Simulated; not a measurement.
```
Hf Ca P
1.0
     1.91484    1.10553    6.59951
    -1.91484    1.10553    6.59951
     0.00000   -2.21106    6.59951
Hf Ca P
1 1 2
Direct
  0.50000 0.50000 0.50000
  0.00000 0.00000 0.00000
  0.75914 0.75914 0.75914
  0.24086 0.24086 0.24086
```

**Question.** What reflectivity and colour does the program, PBE, independent particles, without spin-orbit coupling, line width 0.2 eV (Gaussian), carrier damping 0.1 eV give for this metal?

**Answer.** Reflectivity along the first axis:

```json
{"E (eV)": "1.00", "R (%)": "48.1"}
{"E (eV)": "1.25", "R (%)": "51.5"}
{"E (eV)": "1.50", "R (%)": "51.9"}
{"E (eV)": "1.75", "R (%)": "53.3"}
{"E (eV)": "2.00", "R (%)": "55.2"}
{"E (eV)": "2.25", "R (%)": "49.8"}
{"E (eV)": "2.50", "R (%)": "35.1"}
{"E (eV)": "2.75", "R (%)": "27.1"}
{"E (eV)": "3.00", "R (%)": "28.1"}
{"E (eV)": "3.25", "R (%)": "30.8"}
{"E (eV)": "3.50", "R (%)": "32.7"}
{"E (eV)": "3.75", "R (%)": "34.9"}
{"E (eV)": "4.00", "R (%)": "37.5"}
{"E (eV)": "4.25", "R (%)": "37.8"}
{"E (eV)": "4.50", "R (%)": "38.5"}
{"E (eV)": "4.75", "R (%)": "40.1"}
{"E (eV)": "5.00", "R (%)": "40.7"}
```

The colour is yellow: CIE x = 0.353, y = 0.369, luminous reflectivity 43 % under D65, from the mean over the axes. The mesh is 14×14×14, and the carriers' damping is typed.

Note: cells built here by substitution need not match a known phase.

Run times and hardware (PBE, CaHfP2, 4 atoms, cutoff 420 eV), all on 4 threads of Intel Xeon at 2.80GHz (Skylake/Cascade Lake), shared host:

| run | k-mesh | dense mesh | wall time |
| --- | --- | --- | --- |
| cell relaxation | 7×7×7 | – | 13 s |
| SCF and bands | 7×7×7 | – | 3.2 s |
| SCF and optical response | 9×9×9 | 14×14×14 | 3.3 min |

[Logs are printed without paths, hosts, clocks, repeated set-up lines and the standing remarks that a program may print on its own settings, such as how far it seeks lower states.]
